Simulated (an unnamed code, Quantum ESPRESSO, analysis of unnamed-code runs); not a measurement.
## V_N (site 1) in Be3N2 (P6_3/mmc): levels and formation energies

At which Fermi levels does V_N (site 1) in Be3N2 (P6_3/mmc) change its charge? Model: a cell of 120 host atoms with 1 N taken out.

Calculated with the unnamed code; plane-wave PAW DFT, PBEsol.

## (1) The starting structure

The cell holds 119 atoms: 72 Be and 47 N. Its edges and angles: a = 9.834 Å, b = 9.834 Å, c = 9.713 Å, α = 90.0°, β = 90.0°, γ = 120.0°. It derives from Be3N2 (space group P6_3/mmc). Nearest the centre at fractional (0.500, 0.500, 0.500): Be94 at 1.81 Å, Be95 at 1.81 Å, Be42 at 1.81 Å, Be70 at 1.81 Å, Be101 at 1.81 Å, Be6 at 1.81 Å, Be103 at 2.43 Å, Be106 at 2.43 Å.

Known beforehand: the electronic dielectric constant, (4.54, 4.54, 5.47) along x, y and z, and the static one, (11.73, 11.73, 35.52) along x, y and z, from a response run on this crystal (DFPT, PBEsol, ph.x of Quantum ESPRESSO) at that run's own cell.

The cell's shortest repeat is 9.7 Å.

## (2) the unnamed code: the charge states

Each charge needs its own total energy at its own relaxed structure. The first state starts from small random displacements of the atoms near the defect, and the others from the structure of a charge already relaxed. A uniform background keeps charged cells neutral.

Method: plane-wave PAW DFT, PBEsol. One state in full; the table below says how the others differ.

File input.yaml:

```yaml
crystal:
  lattice:
    - [8.5162339377, 4.9168499564, 0.0]
    - [-8.5162339377, 4.9168499564, 0.0]
    - [0.0, 0.0, 9.7126053568]
  atoms:
    - { symbol: Be, position: [0.0, 0.3333333334, 0.0782303006] }
    - { symbol: Be, position: [0.1666666666, 0.1666666667, 0.0782303006] }
    - { symbol: Be, position: [0.3333333334, 0.0, 0.0782303006] }
    - { symbol: Be, position: [0.0, 0.1666666666, 0.5782303006] }
    - { symbol: Be, position: [0.1666666666, 0.0, 0.5782303006] }
    - { symbol: Be, position: [0.3381643766, 0.3349987834, 0.5754051942] }
    - { symbol: Be, position: [0.0, 0.1666666666, 0.9217696994] }
    - { symbol: Be, position: [0.1666666666, 0.0, 0.9217696994] }
    - { symbol: Be, position: [0.3333333334, 0.3333333333, 0.9217696994] }
    - { symbol: Be, position: [0.0, 0.3333333334, 0.4217696994] }
    - { symbol: Be, position: [0.168206483, 0.1647783373, 0.4259452188] }
    - { symbol: Be, position: [0.3333333334, 0.0, 0.4217696994] }
    - { symbol: Be, position: [0.0, 0.0, 0.25] }
    - { symbol: Be, position: [0.1666666666, 0.3333333334, 0.25] }
    - { symbol: Be, position: [0.3333333334, 0.1666666666, 0.25] }
    - { symbol: Be, position: [0.0, 0.0, 0.75] }
    - { symbol: Be, position: [0.1666666666, 0.3333333334, 0.75] }
    - { symbol: Be, position: [0.3333333334, 0.1666666666, 0.75] }
    - { symbol: "N", position: [0.0, 0.0, 0.0] }
    - { symbol: "N", position: [0.1666666666, 0.3333333334, 0.0] }
    - { symbol: "N", position: [0.3333333334, 0.1666666666, 0.0] }
    - { symbol: "N", position: [0.0, 0.0, 0.5] }
    - { symbol: "N", position: [0.162916433, 0.3285732691, 0.4973247849] }
    - { symbol: "N", position: [0.3321235224, 0.1685198923, 0.5043797361] }
    - { symbol: "N", position: [0.0, 0.3333333334, 0.25] }
    - { symbol: "N", position: [0.1666666666, 0.1666666667, 0.25] }
    - { symbol: "N", position: [0.3333333334, 0.0, 0.25] }
    - { symbol: "N", position: [0.0, 0.1666666666, 0.75] }
    - { symbol: "N", position: [0.1666666666, 0.0, 0.75] }
    - { symbol: "N", position: [0.337937068, 0.3359669412, 0.7468229025] }
    - { symbol: Be, position: [0.0, 0.8333333333, 0.0782303006] }
    - { symbol: Be, position: [0.1666666666, 0.6666666667, 0.0782303006] }
    - { symbol: Be, position: [0.3333333334, 0.5, 0.0782303006] }
    - { symbol: Be, position: [0.0, 0.6666666666, 0.5782303006] }
    - { symbol: Be, position: [0.1655418889, 0.4947653156, 0.5800053048] }
    - { symbol: Be, position: [0.3333333334, 0.8333333333, 0.5782303006] }
    - { symbol: Be, position: [0.0, 0.6666666666, 0.9217696994] }
    - { symbol: Be, position: [0.1666666666, 0.5, 0.9217696994] }
    - { symbol: Be, position: [0.3333333334, 0.8333333333, 0.9217696994] }
    - { symbol: Be, position: [0.0, 0.8333333333, 0.4217696994] }
    - { symbol: Be, position: [0.1666666666, 0.6666666667, 0.4217696994] }
    - { symbol: Be, position: [0.339012206, 0.5041287936, 0.4218258348] }
    - { symbol: Be, position: [0.0, 0.5, 0.25] }
    - { symbol: Be, position: [0.1666666666, 0.8333333333, 0.25] }
    - { symbol: Be, position: [0.3333333334, 0.6666666666, 0.25] }
    - { symbol: Be, position: [0.0, 0.5, 0.75] }
    - { symbol: Be, position: [0.1666666666, 0.8333333333, 0.75] }
    - { symbol: Be, position: [0.3333333334, 0.6666666666, 0.75] }
    - { symbol: "N", position: [0.0, 0.5, 0.0] }
    - { symbol: "N", position: [0.1666666666, 0.8333333333, 0.0] }
    - { symbol: "N", position: [0.3333333334, 0.6666666666, 0.0] }
    - { symbol: "N", position: [0.0, 0.5, 0.5] }
    - { symbol: "N", position: [0.1666666666, 0.8333333333, 0.5] }
    - { symbol: "N", position: [0.3310128254, 0.6631276461, 0.4959304823] }
    - { symbol: "N", position: [0.0, 0.8333333333, 0.25] }
    - { symbol: "N", position: [0.1666666666, 0.6666666667, 0.25] }
    - { symbol: "N", position: [0.3341680455, 0.4972908625, 0.24600682] }
    - { symbol: "N", position: [0.0, 0.6666666666, 0.75] }
    - { symbol: "N", position: [0.1666666666, 0.5, 0.75] }
    - { symbol: "N", position: [0.3333333334, 0.8333333333, 0.75] }
    - { symbol: Be, position: [0.5, 0.3333333334, 0.0782303006] }
    - { symbol: Be, position: [0.6666666666, 0.1666666667, 0.0782303006] }
    - { symbol: Be, position: [0.8333333333, 0.0, 0.0782303006] }
    - { symbol: Be, position: [0.5058326882, 0.1701511802, 0.5783530835] }
    - { symbol: Be, position: [0.6666666666, 0.0, 0.5782303006] }
    - { symbol: Be, position: [0.8333333333, 0.3333333333, 0.5782303006] }
    - { symbol: Be, position: [0.5, 0.1666666666, 0.9217696994] }
    - { symbol: Be, position: [0.6666666666, 0.0, 0.9217696994] }
    - { symbol: Be, position: [0.8333333333, 0.3333333333, 0.9217696994] }
    - { symbol: Be, position: [0.4941331892, 0.3302300382, 0.4216723347] }
    - { symbol: Be, position: [0.6666666666, 0.1666666667, 0.4217696994] }
    - { symbol: Be, position: [0.8333333333, 0.0, 0.4217696994] }
    - { symbol: Be, position: [0.5, 0.0, 0.25] }
    - { symbol: Be, position: [0.6666666666, 0.3333333334, 0.25] }
    - { symbol: Be, position: [0.8333333333, 0.1666666666, 0.25] }
    - { symbol: Be, position: [0.5, 0.0, 0.75] }
    - { symbol: Be, position: [0.6666666666, 0.3333333334, 0.75] }
    - { symbol: Be, position: [0.8333333333, 0.1666666666, 0.75] }
    - { symbol: "N", position: [0.5, 0.0, 0.0] }
    - { symbol: "N", position: [0.6666666666, 0.3333333334, 0.0] }
    - { symbol: "N", position: [0.8333333333, 0.1666666666, 0.0] }
    - { symbol: "N", position: [0.5, 0.0, 0.5] }
    - { symbol: "N", position: [0.6617287395, 0.3285256709, 0.4985342432] }
    - { symbol: "N", position: [0.8333333333, 0.1666666666, 0.5] }
    - { symbol: "N", position: [0.5009525514, 0.3387966157, 0.2494436394] }
    - { symbol: "N", position: [0.6666666666, 0.1666666667, 0.25] }
    - { symbol: "N", position: [0.8333333333, 0.0, 0.25] }
    - { symbol: "N", position: [0.5, 0.1666666666, 0.75] }
    - { symbol: "N", position: [0.6666666666, 0.0, 0.75] }
    - { symbol: "N", position: [0.8333333333, 0.3333333333, 0.75] }
    - { symbol: Be, position: [0.5, 0.8333333333, 0.0782303006] }
    - { symbol: Be, position: [0.6666666666, 0.6666666667, 0.0782303006] }
    - { symbol: Be, position: [0.8333333333, 0.5, 0.0782303006] }
    - { symbol: Be, position: [0.5040915296, 0.6651305674, 0.5789225657] }
    - { symbol: Be, position: [0.6629001653, 0.4960375919, 0.5815714316] }
    - { symbol: Be, position: [0.8360127309, 0.8321147858, 0.5744523291] }
    - { symbol: Be, position: [0.5, 0.6666666666, 0.9217696994] }
    - { symbol: Be, position: [0.6666666666, 0.5, 0.9217696994] }
    - { symbol: Be, position: [0.8333333333, 0.8333333333, 0.9217696994] }
    - { symbol: Be, position: [0.4992709743, 0.8341797253, 0.4168109001] }
    - { symbol: Be, position: [0.6625229162, 0.6616249028, 0.4197060346] }
    - { symbol: Be, position: [0.8355013753, 0.504766407, 0.4187717961] }
    - { symbol: Be, position: [0.5055357886, 0.5033920025, 0.25159427] }
    - { symbol: Be, position: [0.6666666666, 0.8333333333, 0.25] }
    - { symbol: Be, position: [0.8333333333, 0.6666666666, 0.25] }
    - { symbol: Be, position: [0.4965184903, 0.4944154345, 0.7514272382] }
    - { symbol: Be, position: [0.6666666666, 0.8333333333, 0.75] }
    - { symbol: Be, position: [0.8333333333, 0.6666666666, 0.75] }
    - { symbol: "N", position: [0.5, 0.5, 0.0] }
    - { symbol: "N", position: [0.6666666666, 0.8333333333, 0.0] }
    - { symbol: "N", position: [0.8333333333, 0.6666666666, 0.0] }
    - { symbol: "N", position: [0.6641969461, 0.8276384929, 0.4988077577] }
    - { symbol: "N", position: [0.8320975609, 0.666990995, 0.4950586185] }
    - { symbol: "N", position: [0.5, 0.8333333333, 0.25] }
    - { symbol: "N", position: [0.6687369355, 0.6663997969, 0.2546334077] }
    - { symbol: "N", position: [0.8333333333, 0.5, 0.25] }
    - { symbol: "N", position: [0.4946834876, 0.6622406797, 0.7512518875] }
    - { symbol: "N", position: [0.6620116821, 0.4998204192, 0.7477388788] }
    - { symbol: "N", position: [0.8333333333, 0.8333333333, 0.75] }
total_charge: 1
basis:
  ecutwfc: 420
  xc_grid: 2
hamiltonian:
  xc: pbesol
  pseudopotentials: { kind: paw, paw: { folder: soft_1 }, xc_functional: pbe }
kpoints:
  mp_grid: { grid: [1, 1, 1], shift: [0.25, 0.25, 0.25] }
scf:
  occupations: { method: fixed }
  max_iter: 100
output:
  forces: true
  eigenvalues: unsolved
  write_density: true
  write_potential: true
  volumetric_format: npy
relax:
  f_tol: 0.02
  max_steps: 70
```

On the command line:

```
dft run input.yaml --threads 4 --pin off --max-ram 16015MiB --backend cpu --events-out ev --progress --plain --runs-dir out
```

Numbers of over 12 decimals in the logs are rounded to 6 here.

The program printed:

```text
[... repeated set-up lines and file paths are left out, and long positions are rounded to six places ...]
settings of this run that can trade accuracy for cost: output.eigenvalues: unsolved. Do not mix this run's numbers with those of runs without the same settings; the input reference describes each key
The last accepted step is kept in <dir> (removed where the run ends without a failure and the disk answers)
Engine: dft, x86_64-unknown-linux-gnu
Pseudopotentials: kind: paw
Pseudopotential: Be, paw, valence charge 2, recommended cutoff 420 eV (normal), soft_1/Be.paw
Pseudopotential: N, paw, valence charge 5, recommended cutoff 420 eV (normal), soft_1/N.paw
Functional definition: PBEsol
  exchange = pbesol_x
  correlation = pbesol_c
Crystal: 119 atoms, lattice volume = 813.393 Å³
Basis set: ecut = 420 eV, 15933 PW (Γ), exchange–correlation on 144×144×144 points (8 copies of the dense FFT grid, shifted against one another)
Bands: 308, of which v1, the nominal top of the filled ones, is band 189 counted from 1 (188 counted from 0)
Symmetry: 1 space group operations
Space group: P1 (ITA 1), of the structure as read, at distance tolerance 9.3e-5 Å
k-points: 1
Non-local potential: Be, projectors of the file, l = 0: 2, l = 1: 2, l = 2: 1
Non-local potential: N, projectors of the file, l = 0: 2, l = 1: 2, l = 2: 1
PAW form: soft (Blöchl's): semilocal exchange-correlation on the pseudo side does not see the compensation charge
PAW frozen core: Be, regenerated for the run's functional, and the local potential with it (the file was generated under x = pbe(κ = 0.804, μ = 0.219515), c = pbe(β = 0.066725))
[...]
[... 5 atoms left out ...]
  atom 101  Be     0.00038419     0.00045233    -0.00014702
  [... 1 atom left out ...]
  atom 103  Be     0.00006384     0.00023461    -0.00060290
  [... 2 atoms left out ...]
  atom 106  Be     0.00006889    -0.00018355     0.00031794
  [... 5 atoms left out ...]
  atom 112  N     -0.00014793     0.00152544     0.00107131
[...]
max |Σ_I F_I| component: 8.65e-6 eV/Å
--- Band table (eV) ---
  k-point 0: bands = ["-8.2772", "-8.0175", "-7.9970", "-7.9116", [... 300 left out ...] "19.6035", "19.6717", "19.6849", "19.7399"]
--- Relaxed structure (7 steps of the walk, 7 accepted, 0 SCFs on fresh bases) ---
  F+E_penalty+E_count = -24433.58184340 eV   max|allowed force component| = 1.044e-2 eV/Å
  atoms:
    - { symbol: Be, position: [-0.000210, 0.333026, 0.077700] }
    - { symbol: Be, position: [0.166927, 0.166739, 0.076881] }
[...]
- { symbol: Be, position: [0.320227, 0.320036, 0.579871] }
[...]
- { symbol: N, position: [0.333878, 0.167545, 0.499681] }
[...]
- { symbol: Be, position: [0.320294, 0.499865, 0.419899] }
[...]
- { symbol: Be, position: [0.500066, 0.320127, 0.419901] }
[...]
- { symbol: Be, position: [0.499851, 0.679414, 0.579803] }
    - { symbol: Be, position: [0.679606, 0.499706, 0.579804] }
    [... 5 atoms left out ...]
    - { symbol: Be, position: [0.679739, 0.679583, 0.419829] }
    [... 1 atom left out ...]
    - { symbol: Be, position: [0.499961, 0.499782, 0.257481] }
    [... 2 atoms left out ...]
    - { symbol: Be, position: [0.499974, 0.499794, 0.742271] }
    [... 5 atoms left out ...]
    - { symbol: N, position: [0.666048, 0.832029, 0.500047] }
    [... 7 atoms left out ...]
settings of this run that can trade accuracy for cost: output.eigenvalues: unsolved. Do not mix this run's numbers with those of runs without the same settings; the input reference describes each key
[key lines of the parts left out:]
SCF converged after 5 iterations
Free energy (F): -24433.581843 eV
Fermi energy:    8.141567 eV
```

It took 38 s on 4 threads of Intel Xeon Platinum 8559C (Emerald Rapids), shared host; peak memory 1.5 GiB.

The runs, on 4 threads of Intel Xeon Platinum 8559C (Emerald Rapids), shared host:

```tsv
charge	moment held (μB)	k-points	occupations	outcome	force calls	largest force component (eV/Å)	time
+1	no spin	one point at (¼, ¼, ¼)	fixed	converged	7	0.010	38 s
+3	no spin	one point at (¼, ¼, ¼)	fixed	not converged	-	-	28 s
+3	no spin	one point at (¼, ¼, ¼)	0.01 eV wide	converged	9	0.0068	55 s
+2	1	one point at (¼, ¼, ¼)	fixed	converged	5	0.012	54 s
0	1	one point at (¼, ¼, ¼)	fixed	converged	8	0.013	93 s
```

## (3) Corrections and levels

A charged cell interacts with its periodic copies and the background. The energy of a point charge, screened by the host's static dielectric constant, removes the leading part. The potential at far atoms (Gaussian weight of 0.7 Å), less the host's and less the model's, gives a shift, which enters times the charge.

The host is the defect-free supercell at the same k-points; band edges come from the unit cell, dense mesh. Chemical potentials: Be (hcp) and N (N2 molecule), in the same program.

unnamed code, by state, in eV:

```tsv
charge	moment (μB)	energy over the host, electrons at the valence top	point-charge term	shift at far sites	its spread	correction
+1	0	381.182	0.119	-0.157	0.020	-0.038
+3	0	379.687	1.072	-0.270	0.059	0.261
+2	1	380.585	0.476	-0.211	0.037	0.054
0	1	384.449	0.000	-0.123	0.017	0.000
```

Potentials at atomic sites for charge +1, some of the atoms:

```tsv
atom	distance from the model charge, at the starting site (Å)	potential less the host's (eV)	point-charge model (eV)
Be94	1.928	0.251	-0.151
N54	2.826	-0.207	-0.016
N30	2.919	-0.151	-0.106
Be102	3.393	-0.097	0.017
Be17	3.759	-0.132	0.001
N114	4.090	-0.126	0.024
Be92	4.403	-0.102	-0.058
Be5	4.414	-0.066	0.055
N22	4.916	-0.109	0.056
N28	4.972	-0.099	0.057
Be67	5.255	-0.123	0.030
Be73	5.494	-0.088	0.059
N53	5.670	-0.100	0.068
Be63	5.970	-0.122	0.059
Be75	6.181	-0.078	0.069
```

Levels between the charges obtained, the lowest state of each, in eV from the valence top:

```tsv
level	corrected	uncorrected
(+3/+2)	0.691	0.899
(+2/+1)	0.505	0.597
(+1/0)	3.305	3.267
```

Limit set by the element alone; other compounds of these elements are not counted. Chemical potentials from the elements' reference states: Be 0.00 eV, N -2.80 eV. Formation energy by charge state (Be-rich; gap 3.24 eV):

```tsv
charge	at valence top (eV)	at conduction bottom (eV)	correction included (eV)
+3	-1.33	8.40	0.26
+2	-0.64	5.85	0.05
+1	-0.13	3.11	-0.04
0	3.17	3.17	0.00
```

Fermi level (eV), lowest formation energy (eV) and a bar from the least value:
```
     0.00      -1.33 
     0.29      -0.45 ######
     0.59       0.44 ############
     0.88       0.75 ##############
     1.18       1.04 ################
     1.47       1.34 ##################
     1.77       1.64 ####################
     2.07       1.93 ######################
     2.36       2.23 ########################
     2.65       2.52 ##########################
     2.95       2.82 ############################
     3.24       3.11 ##############################
```

Limit set by the element alone; other compounds of these elements are not counted. Chemical potentials from the elements' reference states: N 0.00 eV, Be -1.87 eV. Formation energy by charge state (N-rich; gap 3.24 eV):

```tsv
charge	at valence top (eV)	at conduction bottom (eV)	correction included (eV)
+3	1.47	11.20	0.26
+2	2.16	8.65	0.05
+1	2.67	5.91	-0.04
0	5.97	5.97	0.00
```

| Fermi level (eV) | lowest formation energy (eV) |
| --- | --- |
| 0.00 | 1.47 |
| 0.29 | 2.36 |
| 0.59 | 3.24 |
| 0.88 | 3.55 |
| 1.18 | 3.85 |
| 1.47 | 4.14 |
| 1.77 | 4.44 |
| 2.07 | 4.73 |
| 2.36 | 5.03 |
| 2.65 | 5.32 |
| 2.95 | 5.62 |
| 3.24 | 5.91 |

## (4) Outcome

| Item | Value |
| --- | --- |
| gap of the host | 3.24 eV |
| level (plus 3/plus 1) | 0.60 eV above the valence top |
| formation energy at charge plus 3, Fermi level at the valence top, the exchanged atoms from their elements | 1.47 eV |
| formation energy at charge plus 2, Fermi level at the valence top, the exchanged atoms from their elements | 2.16 eV |
| formation energy at charge plus 1, Fermi level at the valence top, the exchanged atoms from their elements | 2.67 eV |

In words: With the unnamed code, V_N (site 1) has (+3/+1) at 0.60 eV above the valence top, in a gap of 3.24 eV (charges 0 to +3 were run). The largest correction, 0.261 eV at charge +3, is 1.072 eV from the point charge and -0.811 eV from the shift. Of the steps between neighbouring charges, (+1/0) (3.30 eV) lies outside the gap. Where such a step puts a carrier into a host band, it costs more at these k-points than at the band edge (no band-filling term is applied), and its value means little; where the carrier stays bound, the too small gap or a large relaxation puts the step outside. The step into charge +2 lies higher than the step out of it, so by these energies that charge is never the lowest (negative-U order). The potential shift scatters over the far sites; times the charge that is up to 0.18 eV, a measure of how far the corrections hold. Under Be-rich conditions the lowest formation energy of the charges run is negative for Fermi levels from 0.00 to 0.44 eV. The elemental reference is the N2 molecule, taken at 0 K, with no correction of the binding and no zero-point energy. Keep in mind: one k-point off the zone centre stands for the whole zone; the host was not tested for a distortion of lower energy; PBEsol makes the gap too small and tends to spread out bound carriers.

[Logs are printed without paths, hosts, clocks, repeated set-up lines and the standing remarks that a program may print on its own settings, such as how far it seeks lower states.]

[Hosts, paths, dates, database ids (printed as entryN), source tags and the programs' standing remarks are cut or masked in the printed files.]

[Where a table of states has a column of steps, it counts the stored structures, which are thinned; the runs took as many ionic steps or more.]

[For some hosts the program warned that the k-mesh of the response run may be too coarse for force constants and the static dielectric constant; such warnings are not shown here.]

[This study's Quantum ESPRESSO runs used version 7.5.]
